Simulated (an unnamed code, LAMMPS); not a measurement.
**Which site? N in place of O in glassy 96B2O3-4CaO (mol %) (117 atoms)**

At which site of glassy 96B2O3-4CaO (mol %) (117 atoms) does N in place of O cost least, and what about the site decides it?

Program: the unnamed code. Level of theory: Kohn-Sham DFT, PBEsol, PAW (set soft_2), plane waves. Results are calculated unless marked as measured.

**1. The starting structure**

The cell holds 117 atoms: 46 B, 1 Ca and 70 O. Its edges and angles: a = 10.947 Å, b = 10.947 Å, c = 10.947 Å, α = 90.0°, β = 90.0°, γ = 90.0°. 117 atoms (46 B, 1 Ca, 70 O) placed at random at 1.97 g/cm³, melted at 3000 K for 20 ps at fixed volume with the Buckingham and Coulomb pair potential of Guillot and Sator (Geochim. Cosmochim. Acta 71, 1249 (2007)) with the boron terms of Wang et al. (J. Non-Cryst. Solids 498, 294 (2018)). Quenched from 3000 K to 300 K at 10 K/ps and fixed volume, held 10 ps at zero pressure, then minimised at fixed cell.

What the set-up can't give: The quench rate of 10 K/ps is many orders above laboratory rates, so the cell is likely richer in defects and strain than a real sample. The network of bonds at the start is that of the classical potential that made the cell, and needn't be the one that DFT or experiment would give. The Brillouin zone is sampled at Γ only, in a cell whose shortest periodic width is 11 Å.

**2. Single point at the start**

A single point comes first, to see the forces before anything moves.

The input, input.yaml:

```yaml
crystal:
  lattice:
    - [10.94725, 0.0, 0.0]
    - [0.0, 10.94725, 0.0]
    - [0.0, 0.0, 10.94725]
  atoms:
    - { symbol: B, position: [0.30087, 0.15228, 0.79315] }
    - { symbol: B, position: [0.99059, 0.06098, 0.76705] }
    - { symbol: B, position: [0.36786, 0.30904, 0.4793] }
    - { symbol: B, position: [0.06397, 0.05922, 0.99642] }
    - { symbol: B, position: [0.59068, 0.29704, 0.5855] }
    - { symbol: B, position: [0.38449, 0.38786, 0.245] }
    - { symbol: B, position: [0.96274, 0.40866, 0.93601] }
    - { symbol: B, position: [0.5343, 0.68243, 0.42801] }
    - { symbol: B, position: [0.8884, 0.13739, 0.14531] }
    - { symbol: B, position: [0.45964, 0.57105, 0.71619] }
    - { symbol: B, position: [0.11026, 0.58324, 0.72234] }
    - { symbol: B, position: [0.23064, 0.54406, 0.13592] }
    - { symbol: B, position: [0.31267, 0.96866, 0.62751] }
    - { symbol: B, position: [0.03058, 0.60879, 0.03546] }
    - { symbol: B, position: [0.72291, 0.94925, 0.10279] }
    - { symbol: B, position: [0.23257, 0.11644, 0.23666] }
    - { symbol: B, position: [0.54818, 0.26492, 0.10368] }
    - { symbol: B, position: [0.39897, 0.87618, 0.93642] }
    - { symbol: B, position: [0.11773, 0.51662, 0.41717] }
    - { symbol: B, position: [0.86943, 0.90631, 0.47549] }
    - { symbol: B, position: [0.8521, 0.85999, 0.71044] }
    - { symbol: B, position: [0.16537, 0.36216, 0.80835] }
    - { symbol: B, position: [0.38121, 0.59176, 0.94957] }
    - { symbol: B, position: [0.73856, 0.31633, 0.95759] }
    - { symbol: B, position: [0.23171, 0.79198, 0.78654] }
    - { symbol: B, position: [0.27892, 0.93444, 0.39414] }
    - { symbol: B, position: [0.6981, 0.50338, 0.4879] }
    - { symbol: B, position: [0.68662, 0.49196, 0.78927] }
    - { symbol: B, position: [0.70126, 0.07544, 0.4091] }
    - { symbol: B, position: [0.74386, 0.51926, 0.22804] }
    - { symbol: B, position: [0.07363, 0.82767, 0.3491] }
    - { symbol: B, position: [0.61253, 0.6098, 0.03566] }
    - { symbol: B, position: [0.36255, 0.12653, 0.03047] }
    - { symbol: B, position: [0.36613, 0.7047, 0.27933] }
    - { symbol: B, position: [0.90294, 0.48425, 0.65694] }
    - { symbol: B, position: [0.89372, 0.58997, 0.38838] }
    - { symbol: B, position: [0.74994, 0.7783, 0.91981] }
    - { symbol: B, position: [0.06717, 0.83646, 0.09631] }
    - { symbol: B, position: [0.55728, 0.91552, 0.51675] }
    - { symbol: B, position: [0.48747, 0.8888, 0.15865] }
    - { symbol: B, position: [0.13443, 0.26522, 0.41622] }
    - { symbol: B, position: [0.34108, 0.59888, 0.49343] }
    - { symbol: B, position: [0.56684, 0.94052, 0.7644] }
    - { symbol: B, position: [0.68473, 0.1547, 0.77359] }
    - { symbol: B, position: [0.97265, 0.24539, 0.59627] }
    - { symbol: B, position: [0.77002, 0.27885, 0.29189] }
    - { symbol: Ca, position: [0.06382, 0.3337, 0.16663] }
    - { symbol: O, position: [0.86462, 0.349, 0.98873] }
    - { symbol: O, position: [0.80786, 0.00534, 0.42304] }
    - { symbol: O, position: [0.05674, 0.82821, 0.22291] }
    - { symbol: O, position: [0.27769, 0.42914, 0.18835] }
    - { symbol: O, position: [0.33925, 0.95781, 0.50317] }
    - { symbol: O, position: [0.03325, 0.73492, 0.02807] }
    - { symbol: O, position: [0.06249, 0.07898, 0.87078] }
    - { symbol: O, position: [0.66085, 0.56099, 0.14248] }
    - { symbol: O, position: [0.79871, 0.49953, 0.72948] }
    - { symbol: O, position: [0.09626, 0.54708, 0.12739] }
    - { symbol: O, position: [0.70406, 0.19304, 0.36012] }
    - { symbol: O, position: [0.82108, 0.54174, 0.48338] }
    - { symbol: O, position: [0.64478, 0.21825, 0.67003] }
    - { symbol: O, position: [0.41539, 0.91646, 0.05629] }
    - { symbol: O, position: [0.27604, 0.5564, 0.01032] }
    - { symbol: O, position: [0.9749, 0.85722, 0.42404] }
    - { symbol: O, position: [0.82496, 0.85798, 0.58545] }
    - { symbol: O, position: [0.15764, 0.19483, 0.30312] }
    - { symbol: O, position: [0.74127, 0.21592, 0.86878] }
    - { symbol: O, position: [0.01992, 0.5959, 0.39663] }
    - { symbol: O, position: [0.24785, 0.26783, 0.78944] }
    - { symbol: O, position: [0.39065, 0.37692, 0.37194] }
    - { symbol: O, position: [0.26918, 0.14156, 0.11714] }
    - { symbol: O, position: [0.06682, 0.35072, 0.8901] }
    - { symbol: O, position: [0.40774, 0.65704, 0.39534] }
    - { symbol: O, position: [0.66736, 0.28192, 0.06512] }
    - { symbol: O, position: [0.29422, 0.81588, 0.89597] }
    - { symbol: O, position: [0.96414, 0.15561, 0.68636] }
    - { symbol: O, position: [0.93989, 0.94585, 0.74657] }
    - { symbol: O, position: [0.46569, 0.29103, 0.55876] }
    - { symbol: O, position: [0.19537, 0.83747, 0.38962] }
    [... 33 atom lines left out ...]
    - { symbol: O, position: [0.43664, 0.80224, 0.23789] }
    - { symbol: O, position: [0.87187, 0.23281, 0.22865] }
    - { symbol: O, position: [0.03281, 0.21798, 0.4875] }
    - { symbol: O, position: [0.10603, 0.39427, 0.38341] }
    - { symbol: O, position: [0.17107, 0.47278, 0.74518] }
    - { symbol: O, position: [0.99616, 0.1328, 0.07658] }
kpoints:
  mp_grid: { grid: [1, 1, 1] }
hamiltonian:
  xc: pbesol
scf:
  occupations: { method: fixed }
output:
  forces: true
```

The run is started by

```
> dft run input.yaml --threads 4 --pin off --max-ram 8192MiB --backend cpu --events-out ev --progress --plain --runs-dir out
```

Numbers of over 12 decimals in the logs are rounded to 6 here.

The log of the run:

```text
[...]
Pseudopotentials: kind: paw
Pseudopotential: B, paw, valence charge 3, recommended cutoff 420 eV (normal), B.paw
Pseudopotential: Ca, paw, valence charge 10, recommended cutoff 420 eV (normal), Ca.paw
Pseudopotential: O, paw, valence charge 6, recommended cutoff 420 eV (normal), O.paw
[... 3 lines on functional and potentials left out ...]
Crystal: 117 atoms, lattice volume = 1311.943 Å³
Basis set: ecut = 420 eV, 25677 PW (Γ), exchange–correlation on 150×150×150 points (8 copies of the dense FFT grid, shifted against one another)
Bands: 401, of which v1, the nominal top of the filled ones, is band 284 counted from 1 (283 counted from 0)
Symmetry: 1 space group operations
Space group: P1 (ITA 1), of the structure as read, at distance tolerance 1.1e-4 Å
k-points: 1
[... 10 lines on functional and potentials left out ...]
Initial density: superposition of atomic densities (neutral atoms: chi_scale 0, normalization atom), corrected by the library's trained network
Initial wavefunctions: pseudopotential atomic-orbital guess
[...]
SCF iter   1: F=—  HF=-48163.399526 eV  |F-HF|=—  |Δ(HF+E_count)|=         —  Δρ=1.28e-2  dr2=1.72e0  ethr=1.77e-3  ⟨swp⟩=6.0  Hψ=1278  notcnv=0  defer=115
preconditioner: auto → Resta (q_TF=auto, 2.373 Å⁻¹)  ε∞=3.1  [insulator: Δε(μ)=3.646 eV  Ē_g=16.848 eV  n_scr=304 (ndim 8)  ℏωp=24.4 eV  f_vac=0.158  ε∞_Penn≈3.1]
SCF iter   2: F=—  HF=-48162.945662 eV  |F-HF|=—  |Δ(HF+E_count)|=   4.54e-1  Δρ=2.76e-3  dr2=6.49e-2  ethr=3.03e-4  ⟨swp⟩=3.0  Hψ=622  notcnv=0  defer=115
SCF iter   3: F=—  HF=-48162.943884 eV  |F-HF|=—  |Δ(HF+E_count)|=   1.78e-3  Δρ=1.32e-3  dr2=2.22e-2  ethr=1.14e-5  ⟨swp⟩=3.0  Hψ=471  notcnv=0  defer=85
automatic band count: iteration 3 solves 371 bands in place of 401: the levels show a gap, and the empty bands left out lie too high to hold charge; the band table lists the bands solved (type scf.n_extra_bands for more)
SCF iter   4: F=—  HF=-48162.944915 eV  |F-HF|=—  |Δ(HF+E_count)|=   1.03e-3  Δρ=4.99e-4  dr2=2.65e-3  ethr=3.91e-6  ⟨swp⟩=3.0  Hψ=575  notcnv=0  defer=85
SCF iter   5: F=—  HF=-48162.944658 eV  |F-HF|=—  |Δ(HF+E_count)|=   2.57e-4  Δρ=1.41e-4  dr2=2.44e-4  ethr=4.67e-7  ⟨swp⟩=2.0  Hψ=573  notcnv=0  defer=85
[...]
SCF iter   9: F=—  HF=-48162.942155 eV  |F-HF|=—  |Δ(HF+E_count)|=   8.74e-7  Δρ=3.62e-6  dr2=1.42e-7  ethr=1.76e-11  ⟨swp⟩=5.0  Hψ=1160  notcnv=0
SCF iter  10: F=-48162.942155 eV  HF=-48162.942155 eV  |F-HF|=1.74e-8  |Δ(HF+E_count)|=   4.04e-8  Δρ=1.01e-6  dr2=1.33e-8  ethr=1.76e-11  ⟨swp⟩=5.0  Hψ=1158  notcnv=0
SCF 1 converged in 10 iterations: F = -48162.942155 eV  dr2 = 1.33e-8
[...]
SCF converged after 10 iterations
Free energy (F): -48162.942155 eV
Harris-Foulkes:  -48162.942155 eV  (|F-HF|=1.74e-8)
Internal energy: -48162.942155 eV  (E = F + TS)
E sigma→0 (E₀):  -48162.942155 eV
Fermi energy:    2.626022 eV
--- Per-component energies (eV) ---
[...]
Σ components = -48162.942155   (vs F -48162.942155, Δ=0.00e0)
--- Forces (eV/Å), atoms counted from 1 ---
  atom   1  B     -0.57661600    -0.21444798     0.62366039
  atom   2  B     -1.07852007    -0.01737723    -0.71861853
  atom   3  B     -1.14985843    -0.34576466    -1.28764927
  atom   4  B     -1.68375394    -2.41982172    -0.86221505
[...]
atom 117  O     -0.15696231     1.12965505     0.73190091
  max |Σ_I F_I| component: 2.86e-5 eV/Å
```

Elapsed: 11 s, on 4 threads of Arm Neoverse V2, shared host; peak memory 1.6 GiB.

The r.m.s. force at the start is 0.87 eV/Å.

**3. Relaxation**

With the cell held, the atoms are moved downhill towards a nearby minimum.

The input, input.yaml:

```yaml
crystal:
  lattice:
    - [10.94725, 0.0, 0.0]
    - [0.0, 10.94725, 0.0]
    - [0.0, 0.0, 10.94725]
  atoms:
    [... the 117 atom lines of step 2 ...]
kpoints:
  mp_grid: { grid: [1, 1, 1] }
hamiltonian:
  xc: pbesol
scf:
  occupations: { method: fixed }
output:
  forces: true
relax:
  f_tol: 0.05
  max_steps: 120
```

The log of the run:

```text
[...]
Crystal: 117 atoms, lattice volume = 1311.943 Å³
Basis set: ecut = 420 eV, 25677 PW (Γ), exchange–correlation on 150×150×150 points (8 copies of the dense FFT grid, shifted against one another)
Bands: 401, of which v1, the nominal top of the filled ones, is band 284 counted from 1 (283 counted from 0)
Symmetry: 1 space group operations
[...]
k-points: 1
[...]
SCF iter   1: F=—  HF=-48163.399526 eV  |F-HF|=—  |Δ(HF+E_count)|=         —  Δρ=1.28e-2  dr2=1.72e0  ethr=1.77e-3  ⟨swp⟩=6.0  Hψ=1278  notcnv=0  defer=115
[...]
SCF iter   7: F=-48162.942152 eV  HF=-48162.942152 eV  |F-HF|=2.77e-7  |Δ(HF+E_count)|=   2.31e-5  Δρ=2.41e-5  dr2=6.31e-6  ethr=4.77e-9  ⟨swp⟩=4.0  Hψ=949  notcnv=0
SCF 1 converged in 7 iterations: F = -48162.942152 eV  dr2 = 6.31e-6
[...]
relax step   1: F+E_penalty+E_count = -48162.94215199 eV  Δ(F+E_penalty+E_count) = +0.000e0 eV  max|allowed force component| = 4.194e0 eV/Å  Δτ_max = 0.0000 Å  (7 SCF iters, dr2 threshold 6.25e-5 eV, accepted)
[... from here on, the SCF cycles and remarks between the steps are left out ...]
relax step   2: F+E_penalty+E_count = -48167.82025606 eV  Δ(F+E_penalty+E_count) = -4.878e0 eV  max|allowed force component| = 2.544e0 eV/Å  Δτ_max = 0.1971 Å  (7 SCF iters, dr2 threshold 1.00e-4 eV, accepted)
relax step   3: F+E_penalty+E_count = -48170.35771953 eV  Δ(F+E_penalty+E_count) = -2.537e0 eV  max|allowed force component| = 8.064e-1 eV/Å  Δτ_max = 0.1947 Å  (7 SCF iters, dr2 threshold 1.00e-4 eV, accepted)
relax step   4: F+E_penalty+E_count = -48171.43690396 eV  Δ(F+E_penalty+E_count) = -1.079e0 eV  max|allowed force component| = 4.838e-1 eV/Å  Δτ_max = 0.2000 Å  (7 SCF iters, dr2 threshold 6.54e-5 eV, accepted)
relax step   5: F+E_penalty+E_count = -48172.06314696 eV  Δ(F+E_penalty+E_count) = -6.262e-1 eV  max|allowed force component| = 3.693e-1 eV/Å  Δτ_max = 0.2000 Å  (7 SCF iters, dr2 threshold 2.35e-5 eV, accepted)
relax step   6: F+E_penalty+E_count = -48172.41630600 eV  Δ(F+E_penalty+E_count) = -3.532e-1 eV  max|allowed force component| = 5.192e-1 eV/Å  Δτ_max = 0.2000 Å  (7 SCF iters, dr2 threshold 4.91e-5 eV, accepted)
relax step   7: F+E_penalty+E_count = -48172.50712115 eV  Δ(F+E_penalty+E_count) = -9.082e-2 eV  max|allowed force component| = 6.251e-1 eV/Å  Δτ_max = 0.1190 Å  (6 SCF iters, dr2 threshold 1.00e-4 eV, accepted)
relax step   8: F+E_penalty+E_count = -48172.70049921 eV  Δ(F+E_penalty+E_count) = -1.934e-1 eV  max|allowed force component| = 2.508e-1 eV/Å  Δτ_max = 0.2000 Å  (7 SCF iters, dr2 threshold 1.00e-4 eV, accepted)
relax step   9: F+E_penalty+E_count = -48172.74575319 eV  Δ(F+E_penalty+E_count) = -4.525e-2 eV  max|allowed force component| = 4.248e-1 eV/Å  Δτ_max = 0.2000 Å  (7 SCF iters, dr2 threshold 1.01e-5 eV, accepted)
relax step  10: F+E_penalty+E_count = -48172.78281241 eV  Δ(F+E_penalty+E_count) = -3.706e-2 eV  max|allowed force component| = 2.698e-1 eV/Å  Δτ_max = 0.2000 Å  (7 SCF iters, dr2 threshold 2.91e-5 eV, accepted)
relax step  11: F+E_penalty+E_count = -48172.82349116 eV  Δ(F+E_penalty+E_count) = -4.068e-2 eV  max|allowed force component| = 1.853e-1 eV/Å  Δτ_max = 0.1674 Å  (7 SCF iters, dr2 threshold 2.94e-5 eV, accepted)
relax step  12: F+E_penalty+E_count = -48172.79154632 eV  Δ(F+E_penalty+E_count) = +3.194e-2 eV  max|allowed force component| = 4.455e-1 eV/Å  Δτ_max = 0.2000 Å  (7 SCF iters, dr2 threshold 1.39e-5 eV, rejected (line search))
relax step  13: F+E_penalty+E_count = -48172.84461191 eV  Δ(F+E_penalty+E_count) = -2.112e-2 eV  max|allowed force component| = 2.282e-1 eV/Å  Δτ_max = 0.0845 Å  (9 SCF iters, accepted)
relax step  14: F+E_penalty+E_count = -48172.85927459 eV  Δ(F+E_penalty+E_count) = -1.466e-2 eV  max|allowed force component| = 1.720e-1 eV/Å  Δτ_max = 0.1000 Å  (6 SCF iters, dr2 threshold 2.46e-5 eV, accepted)
relax step  15: F+E_penalty+E_count = -48172.87243222 eV  Δ(F+E_penalty+E_count) = -1.316e-2 eV  max|allowed force component| = 1.344e-1 eV/Å  Δτ_max = 0.0244 Å  (5 SCF iters, dr2 threshold 1.68e-5 eV, accepted)
relax step  16: F+E_penalty+E_count = -48172.87965951 eV  Δ(F+E_penalty+E_count) = -7.227e-3 eV  max|allowed force component| = 2.609e-1 eV/Å  Δτ_max = 0.2000 Å  (7 SCF iters, dr2 threshold 1.03e-5 eV, accepted)
relax step  17: F+E_penalty+E_count = -48172.90221036 eV  Δ(F+E_penalty+E_count) = -2.255e-2 eV  max|allowed force component| = 1.107e-1 eV/Å  Δτ_max = 0.0629 Å  (5 SCF iters, dr2 threshold 4.16e-5 eV, accepted)
relax step  18: F+E_penalty+E_count = -48172.92957580 eV  Δ(F+E_penalty+E_count) = -2.737e-2 eV  max|allowed force component| = 2.298e-1 eV/Å  Δτ_max = 0.2000 Å  (10 SCF iters, accepted)
relax step  19: F+E_penalty+E_count = -48172.94117121 eV  Δ(F+E_penalty+E_count) = -1.160e-2 eV  max|allowed force component| = 1.084e-1 eV/Å  Δτ_max = 0.0283 Å  (5 SCF iters, dr2 threshold 9.50e-6 eV, accepted)
relax step  20: F+E_penalty+E_count = -48172.94549193 eV  Δ(F+E_penalty+E_count) = -4.321e-3 eV  max|allowed force component| = 7.900e-2 eV/Å  Δτ_max = 0.0211 Å  (6 SCF iters, dr2 threshold 2.61e-6 eV, accepted)
relax step  21: F+E_penalty+E_count = -48172.90366902 eV  Δ(F+E_penalty+E_count) = +4.182e-2 eV  max|allowed force component| = 2.993e-1 eV/Å  Δτ_max = 0.2000 Å  (10 SCF iters, rejected (line search))
relax step  22: F+E_penalty+E_count = -48172.95045466 eV  Δ(F+E_penalty+E_count) = -4.963e-3 eV  max|allowed force component| = 1.180e-1 eV/Å  Δτ_max = 0.1000 Å  (10 SCF iters, accepted)
relax step  23: F+E_penalty+E_count = -48172.95148927 eV  Δ(F+E_penalty+E_count) = -1.035e-3 eV  max|allowed force component| = 1.371e-1 eV/Å  Δτ_max = 0.0385 Å  (6 SCF iters, dr2 threshold 7.39e-6 eV, accepted)
relax step  24: F+E_penalty+E_count = -48172.95688070 eV  Δ(F+E_penalty+E_count) = -5.391e-3 eV  max|allowed force component| = 2.961e-2 eV/Å  Δτ_max = 0.0261 Å  (5 SCF iters, dr2 threshold 1.88e-5 eV, accepted)
relax step  25: F+E_penalty+E_count = -48172.95688178 eV  Δ(F+E_penalty+E_count) = -1.081e-6 eV  max|allowed force component| = 2.950e-2 eV/Å  Δτ_max = 0.0000 Å  (4 SCF iters, accepted)
SCF converged after 4 iterations
Free energy (F): -48172.956882 eV
[...]
Internal energy: -48172.956882 eV  (E = F + TS)
E sigma→0 (E₀):  -48172.956882 eV
Fermi energy:    2.174771 eV
[...]
Σ components = -48172.956882   (vs F -48172.956882, Δ=0.00e0)
--- Forces (eV/Å), atoms counted from 1 ---
  atom   1  B      0.00510530    -0.00515578    -0.00262215
  atom   2  B      0.00002762     0.00019522    -0.00108129
  atom   3  B     -0.00169826    -0.00506830     0.00345678
  atom   4  B     -0.00140182    -0.00317360     0.00217928
[...]
atom 117  O      0.00190336     0.00026364    -0.00571729
  max |Σ_I F_I| component: 2.58e-5 eV/Å
--- Relaxed structure (25 steps of the walk, 23 accepted, 0 SCFs on fresh bases) ---
  F+E_penalty+E_count = -48172.95688178 eV   max|allowed force component| = 2.950e-2 eV/Å
  atoms:
    - { symbol: B, position: [0.255139, 0.144729, 0.833083] }
    - { symbol: B, position: [0.968478, 0.067499, 0.775734] }
    - { symbol: B, position: [0.394707, 0.311450, 0.453008] }
    - { symbol: B, position: [0.020282, 0.031279, 0.994105] }
[...]
- { symbol: O, position: [0.970858, 0.100544, 0.087572] }
```

Wall time 3.3 min (4 threads); peak memory 1.5 GiB; 13 min of CPU time.

The relaxation converged after 25 steps, 10.0 eV below its start, with a largest force component of 0.029 eV/Å.

(Continued in part 2 of 3.)

[Logs are printed without paths, hosts, clocks, repeated set-up lines and the standing remarks that a program may print on its own settings, such as how far it seeks lower states.]

[Hosts, paths, dates, database ids (printed as entryN), source tags and the programs' standing remarks are cut or masked in the printed files.]
